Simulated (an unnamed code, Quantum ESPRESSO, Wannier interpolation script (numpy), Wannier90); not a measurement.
# HgPt: Hall conductivities by two programs, part 2 of 2

Aim: run one cell of HgPt through two programs and see how far the Hall conductivities agree.

unnamed code, and Quantum ESPRESSO with Wannier90; PBE, plane waves, spinors with spin–orbit coupling; Wannier interpolation.

So far. Step 4 (Sums over the zone): On the meshes from coarse to fine the spin Hall component z:xy at 300 K reads 532, 538 and 515 (hbar/e) S/cm. The last step changes it by about 4 %. Step 5 (The state with spin–orbit coupling, Quantum ESPRESSO): The run, held to time reversal, converged; its Fermi energy lies at 21.67 eV on this program's zero.

## Step 9: Berry-phase sums

Level of this step: Wannier interpolation of PBE plane-wave DFT on spinors with spin-orbit coupling, PseudoDojo norm-conserving fully relativistic potentials; rigid bands, intrinsic parts (Wannier interpolation script (numpy)).

The same sums are made on Wannier90's model.

A script takes Wannier90's subspace and gauge as they are, with no iterations of its own, and reads the exact spin matrices. Pairs of states closer than 0.02 eV are damped in the spin and orbital sums (the key broadening serves the optics alone). Meshes are rounded to multiples of the Wannier mesh, and the results are averaged over the point group, which imposes its zeros and equalities. The key l_leaves_out drops the listed p shells from the orbital operator. 

Input file berry.in:

```
seed = w
model = wannier90
reduce_mesh = true
fermi_energy = 21.67270
temperature = 300
threads = 2
electrons = 22
meshes = 20 20 16  45 45 36  70 70 56
outer_window = 10.66 59.02
frozen_window = 10.66 24.67
l_leaves_out = 2 5  # p shells of the metals
broadening = 0.05
```

Launch:

```console
$ python berry.py berry.in
```

Output:

```text
Wannier interpolation of Berry-phase quantities

 bands 74, functions 36, k-points 100 (5 5 4), neighbours 6
 states in the outer window: 64 to 72; frozen: 22 to 24
 subspace: Omega_I = 27.9942 A^2 [...]; least singular value of the projections 1.65e-01; [...]; share on the trial orbitals 0.9931
 total spread 48.1875 A^2
   n      centre (A)                     spread (A^2)
   1    0.0000    0.0000    0.0000     1.7447
   2    0.0000    0.0000    0.0000     1.7447
   3    0.0000    0.0000    0.0000     2.0012
   4    0.0000    0.0000    0.0000     2.0012
   5    0.0000    0.0000    0.0000     1.8984
   6    0.0000    0.0000    0.0000     1.8984
[...]
sums are averaged over 32 operations of the point group (16 with time reversal)
 Fermi level of the model for 22 electrons at 300 K: 21.5482 eV (-124 meV from the typed one)
 model ready after 8 s

 anomalous Hall conductivity at the Fermi level (S/cm)
   mesh            T = 0: yz          zx          xy    |  T: yz          zx          xy       seconds   points summed
   20   20   16          0.0         0.0         0.0  |         0.0         0.0         0.0       8.9      6400
   45   45   36          0.0         0.0         0.0  |         0.0         0.0         0.0      10.6      7500
   70   70   56          0.0         0.0         0.0  |         0.0         0.0         0.0      39.6     28800
 mesh 20 20 16: spin Hall z:xy x:yz y:zx     515.5     666.4     592.0; orbital     720.2     702.1    1027.6; Nernst   0.000   0.000   0.000
 mesh 45 45 36: spin Hall z:xy x:yz y:zx     516.6     681.2     601.6; orbital     719.8     719.0    1031.4; Nernst   0.000   0.000   0.000
 mesh 70 70 56: spin Hall z:xy x:yz y:zx     494.5     679.3     625.3; orbital     721.3     717.1    1051.4; Nernst   0.000   0.000   0.000
 largest part removed by the averaging on the shifted mesh 20 20 16 (noise of model and mesh): ahc 0, shc 30, ohc 25

 at the Fermi level, T = 300 K: states below 22.000, density of states 0.487 /eV a cell
[...]
plasma energies xx yy zz (eV):    5.929    5.929    7.942
[...]
spin Hall conductivity ((hbar/e) S/cm); rows current, columns field
   x         0.0        0.0        0.0
             0.0        0.0      679.3
             0.0     -625.3        0.0
   y         0.0        0.0     -679.3
             0.0        0.0        0.0
           625.3        0.0        0.0
   z         0.0      494.5        0.0
          -494.5        0.0        0.0
             0.0        0.0        0.0
 orbital (atom-centred) Hall conductivity ((hbar/e) S/cm); rows current, columns field
   x         0.0        0.0        0.0
             0.0        0.0      717.1
             0.0    -1051.4        0.0
   y         0.0        0.0     -717.1
             0.0        0.0        0.0
          1051.4        0.0        0.0
   z         0.0      721.3        0.0
          -721.3        0.0        0.0
             0.0        0.0        0.0
[...]
done after 68 s
```

Elapsed: 68 s, on 2 threads of Arm Neoverse V1, shared host; peak memory 0.45 GiB.

Counting electrons on the dense mesh moves the Fermi energy by -124 meV from the typed one; the mesh and smearing of the self-consistent run and the miss of the model all enter. All sums of the script use the moved value.

The model follows the run's bands within 1.5 eV of the Fermi energy to 20 meV r.m.s. and 52 meV at worst, inside the 50 and 400 meV that were set as limits.

On the meshes from coarse to fine the spin Hall component z:xy at 300 K reads 516, 517 and 494 (hbar/e) S/cm. The last step changes it by about 4 %.

## Step 10: Side by side

Potentials: PAW in the unnamed code, norm-conserving in Quantum ESPRESSO. Cutoffs 420 and 966 eV, self-consistent meshes 7×7×6 and 7×7×6, smearing 0.05 and 0.05 eV.

```csv
quantity,unnamed code,Quantum ESPRESSO
spin Hall conductivity ((hbar/e) S/cm),515,494
"miss along the path near the Fermi energy, r.m.s. (eV)",0.01487,0.0202
```

The runs together, line x:yz. The spin Hall conductivity, x:yz by shift of the Fermi energy, zero at the neutral filling; values in (hbar/e) S/cm:

```csv
shift of the Fermi energy (eV),unnamed code,Quantum ESPRESSO
-1.50,1324,1320
-1.40,1590,1591
-1.35,1687,1683
-1.25,1771,1763
-1.20,1726,1721
-1.10,1552,1550
-1.00,1383,1378
-0.95,1316,1311
-0.85,1205,1198
-0.75,1112,1102
-0.70,1072,1059
-0.60,1017,996
-0.55,990,968
-0.45,930,905
-0.35,873,846
-0.30,846,817
-0.20,795,770
-0.10,749,720
-0.05,728,701
0.00,706,679
0.05,682,655
0.10,664,638
0.20,628,603
0.30,599,573
0.35,580,559
0.45,554,533
0.55,528,510
0.60,516,501
0.70,489,479
0.75,479,471
0.85,453,456
0.95,432,439
1.00,419,435
1.10,401,419
1.20,389,417
1.25,384,413
1.35,376,414
1.40,370,417
1.50,337,394
```

## Step 11: Size in conductance quanta

The volume an atom is 16.88 Å³, and its cube root, d = 2.57 Å, serves as a length scale. One conductance quantum over that length gives (e²/h)/d = 3.874×10⁻⁵ S / 2.57×10⁻⁸ cm = 1507 S/cm. The computed 494 (ħ/e) × S/cm is 0.33 of that. For a sample with a resistivity of 50 μΩ cm (σ = 2×10⁴ S/cm, a value assumed for the example) the spin Hall angle, θ = (2e/ħ) σ_s/σ, would be 2 × 494/20000 = 4.9 %; authors who leave out the factor 2 quote half of that.

## Step 12: Outcome

* spin Hall conductivity, the unnamed code: 515 (hbar/e) S/cm
* spin Hall conductivity, Quantum ESPRESSO: 494 (hbar/e) S/cm

In words: The spin Hall conductivities, 515 and 494, differ by 4.1 % of the larger, which lies inside the last mesh step of the sums (23), so no difference between the programs is shown. Over the scan the two curves (x:yz) lie furthest apart at a shift of 1.50 eV (337 against 394), which is 3.2 % of the larger curve's peak. Both models are summed by one script on like meshes, so this tests the states and the Wannier functions, not the sum. The spin operators differ too: projected for the unnamed code, exact for Quantum ESPRESSO. postw90, at 0 K, on coarse meshes and at the typed Fermi energy (+124 meV from the one used above), gives a spin Hall component z:xy of 376 on 15×15×12; sums at 0 K on such meshes scatter, so these are rough checks. The orbital Hall values in the logs, 487 and 721, use the same shells but different trial orbitals. Only the intrinsic part is computed; wherever there are carriers, scattering adds side-jump and skew parts of either sign.

[Logs and program files are shortened in this print: banners, set-up blocks, solver, clock and traceback lines can be left out without a mark of their own.]

[Logs are printed without paths, hosts, clocks, repeated set-up lines and the standing remarks that a program may print on its own settings, such as how far it seeks lower states.]

[Hosts, paths, dates, database ids (printed as entryN), source tags and the programs' standing remarks are cut or masked in the printed files.]

[Where a cell is said to come from a database of computed structures, the database is the Materials Project.]

[Lattice constants of own cells that a recipe calls measured were typed without a cited source.]

[This study's Quantum ESPRESSO runs used version 7.5.]
